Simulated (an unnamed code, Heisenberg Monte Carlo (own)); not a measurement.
# BaMn2As2: checking a spin model with pencil and paper

Task: from a short table of exchange couplings for BaMn2As2, derive the molecular field and what follows from it.

Program: the unnamed code. Level of theory: PBEsol; plane-wave spin-polarised DFT, collinear, default PAW files, exchange couplings from one run's states. Results are calculated unless marked as measured.

The experiments to compare with:

For BaMn2As2, tetragonal ThCr2Si2-type (solid-state synthesised polycrystal), “Nature of the Magnetic Order in BaMn2As2” (2009, arxiv:0907.4094) gives, by neutron powder diffraction, power-law fit of ordered moment: ordering temperature (Neel temperature) 625 ± 1 K [from a power-law fit to the ordered moment versus temperature].

In doubt: couplings from runs with rigid moments are approximate, which bears on exchange couplings and what follows from them.

### 1. Starting point

The structure is tetragonal, space group I4/mmm (No. 139). Conventional cell: a = 4.264 Å, b = 4.264 Å, c = 13.381 Å, α = 90.00°, β = 90.00°, γ = 90.00°. Nearest to Ba lie 8 As at 3.54 Å. Nearest to Mn lie 4 As at 2.61 Å. Nearest to As lie 4 Mn at 2.61 Å and 4 Ba at 3.54 Å. Farther neighbours are not listed.

### 2. Given

File input.yaml:

```yaml
crystal:
  lattice:
    - [-2.1318397545, 2.1318397545, 6.6904855244]
    - [2.1318397545, -2.1318397545, 6.6904855244]
    - [2.1318397545, 2.1318397545, -6.6904855244]
  atoms:
    - { symbol: Ba, position: [0.0, 0.0, 0.0] }
    - { symbol: Mn, position: [0.75, 0.25, 0.5], spin: 3.7 }
    - { symbol: Mn, position: [0.25, 0.75, 0.5], spin: -3.7 }
    - { symbol: As, position: [0.63807672, 0.63807672, 0.0] }
    - { symbol: As, position: [0.36192328, 0.36192328, 0.0] }
magnetization:
  spin_polarized: true
kpoints:
  mp_grid: { grid: [14, 14, 14] }
  band_path:
    path:
      - [0.0, 0.0, 0.0]
      - [0.0, 0.0, 0.5]
      - [0.25, 0.25, 0.25]
      - [0.0, 0.5, 0.0]
      - [0.0, 0.0, 0.0]
      - [0.5, 0.5, -0.5]
      - [0.2753824682, 0.7246175318, -0.2753824682]
    npoints: 11
hamiltonian:
  xc: pbesol
scf:
  occupations: { method: fermi_dirac, width: 0.1 }
  lower_state_search: "off"
output:
  write_bands: true
  eigenstates:
    nscf_kmesh: { grid: [16, 16, 16] }
    top_band: c70
    exchange_couplings: { magnetic: [{ species: Mn }] }
checkpoint:
  read: ground.run
```

The run is started by

```
> dft run input.yaml --threads 4 --pin off --max-ram 8192MiB --backend cpu --events-out ev --progress --plain --runs-dir out
```

Numbers of over 12 decimals in the logs are rounded to 6 here.

What it wrote:

```text
[...]
k-point 0 ↑: bands = [... 31 lower, 8.0118, 9.8249, 9.8249, 10.0761, 10.6347, 10.6972, 11.4184, 11.5846, ... 8 higher]
  k-point 1 ↑: bands = [... 31 lower, 8.0194, 9.5970, 9.5996, 10.0716, 10.7509, 10.7923, 11.4117, 11.7591, ... 8 higher]
  k-point 2 ↑: bands = [... 31 lower, 8.0096, 9.2190, 9.2345, 10.0101, 10.7885, 11.0092, 11.4161, 11.7429, ... 8 higher]
  k-point 243 ↓: bands = [... 31 lower, 8.2244, 8.8016, 9.8617, 9.8617, 10.3820, 10.4324, 11.4222, 11.7335, ... 8 higher]
[key lines of the parts left out:]
SCF converged after 3 iterations
Magnetization: -0.0000 μB (35.0000 up, 35.0000 down)
Free energy (F): -23228.832617 eV
Fermi energy:    10.190731 eV
```

It took 14 min on 4 threads of Arm Neoverse V1, shared host; peak memory 4.6 GiB.

No rotation is typed; constrained moments failed or did not fit here, and the run fell back to rigid ones.

This run about the antiferromagnetic state, at rigid moments, gave the couplings below. The convention is E = −Σ J_ij e_i·e_j over ordered pairs of unit vectors, so every pair counts twice and J > 0 favours parallel moments. The Mn atoms that carry the moments see the same couplings, so one of them stands for all; s is +1 for neighbours whose moment is parallel in this state and −1 for opposed ones.

| distance (Å) | neighbours z | s | J (meV) |
| --- | --- | --- | --- |
| 3.01 | 4 | -1 | -46.9 |
| 4.26 | 4 | +1 | -14.7 |
| 6.03 | 4 | +1 | 1.1 |
| 6.69 | 2 | -1 | -3.96 |
| 6.74 | 8 | -1 | 0.847 |

Shells beyond 6.74 Å are left out: from this cut on the running sum stays, over the next shells, within 2.5 % of the sum out to 11.3 Å, so closeness to the program's value is partly built in; the exercise shows the formula.

### 3. Mean-field temperature

Replace the neighbours of one spin by their thermal mean, ⟨e_j⟩ = s_j m ẑ. Since each pair enters the energy twice, the spin feels E = −h e_z with h = 2 J₀ m and J₀ = Σ z s J. A classical unit vector in this field has m = L(h/k_BT), and the Langevin function starts as L(x) ≈ x/3. A solution with m ≠ 0 first appears where 2 J₀/(3 k_BT) = 1.

| distance (Å) | z × s × J | term (meV) | running J₀ (meV) | 2 J₀/3k_B (K) |
| --- | --- | --- | --- | --- |
| 3.01 | 4 × (-1) × (-46.9) | 188 | 188 | 1451 |
| 4.26 | 4 × (+1) × (-14.7) | -58.8 | 129 | 996 |
| 6.03 | 4 × (+1) × (1.1) | 4.4 | 133 | 1031 |
| 6.69 | 2 × (-1) × (-3.96) | 7.92 | 141 | 1092 |
| 6.74 | 8 × (-1) × (0.847) | -6.78 | 134 | 1039 |

With k_B = 0.08617 meV/K: T = 2 × 134.3 / (3 × 0.08617) = 1039 K. The program, summing all shells, gives 1051 K.

### 4. Energies of other orders

The energy of a collinear order is −Σ z s J a spin, with the signs s of that order. Summed by program over every pair out to 11.3 Å, against the free energies of self-consistent runs at a smearing of 0.1 eV (meV a magnetic atom, above «antiferro +−»; q in fractions of the reciprocal vectors of the smallest cell):

| typed order | from the couplings | self-consistent | largest moment (μB) |
| --- | --- | --- | --- |
| antiferro q=(0,0,1/2) +−+− | 75.3 | 125 | 3.67 |
| antiferro q=(0,1/2,0) +−+− | 143 | 163 | 3.65 |
| ferro ++ | 375 | 348 | 3.59 |

### 5. Outcome

- J₀ from the table: 134 meV
- mean-field temperature by hand: 1039 K
- mean-field temperature of the program: 1051 K

**Reading.** The table gives J₀ = 134 meV and a mean-field temperature of 1039 K, 1.1 % from the program's value. Summed by distance, the neighbours at 3.01 Å support the order most, with 188 meV. The negative terms, 2 of 5, work against the order and lower J₀ by 65.6 meV together. The couplings miss the energies of the other orders by up to 40 %; leaving out the last 1 Å of pairs moves the sums by up to 1.81 meV. Fluctuations lower the estimate: 402 K by Tyablikov, 492 K by Monte Carlo (own code), smoothed heat-capacity peak and 547 K by its susceptibility peak, against 1051 K in mean field.

Caveats: The temperatures are classical; quantum spins would order higher, so which level comes nearest to experiment can rest on a cancellation. On simple test lattices, Monte Carlo cells of this size put the heat-capacity peak about 5 % under the transition. In sibling runs with other settings (doping; 1 of 1 at rigid moments) this order has 892 K in mean field. This exercise is set only for crystals whose listed pairs give the program's mean-field value within 4 %, so that agreement is no test of the method. Temperatures are for classical spins of fixed length. Couplings at rigid moments can miss size and sign. The cell is a computed entry of a database, at its computed volume; whether it is the phase that this substance takes at low temperature was not checked, so the results belong to this structure alone. The program's own search for lower states was off in the run that this rests on.

Comparison with the measured values:

```
                quantity  measured  mean field, by hand      Tyablikov  Monte Carlo (own code), smoothed heat-capacity peak  its susceptibility peak
ordering temperature (K)       625       1039 (+66.3 %)  402 (-35.7 %)                                        492 (-21.2 %)            547 (-12.4 %)
```

Measured values from arxiv:0907.4094 (2009).

Verdict: For the ordering temperature, of the levels listed nearest comes its susceptibility peak (-12.4 %) and farthest mean field, by hand (+66.3 %). No cell relaxation is part of this session.

[Logs and program files are shortened in this print: banners, set-up blocks, solver, clock and traceback lines can be left out without a mark of their own.]

[Logs are printed without paths, hosts, clocks, repeated set-up lines and the standing remarks that a program may print on its own settings, such as how far it seeks lower states.]

[Hosts, paths, dates, database ids (printed as entryN), source tags and the programs' standing remarks are cut or masked in the printed files.]

[Where a cell is said to come from a database of computed structures, the database is the Materials Project.]
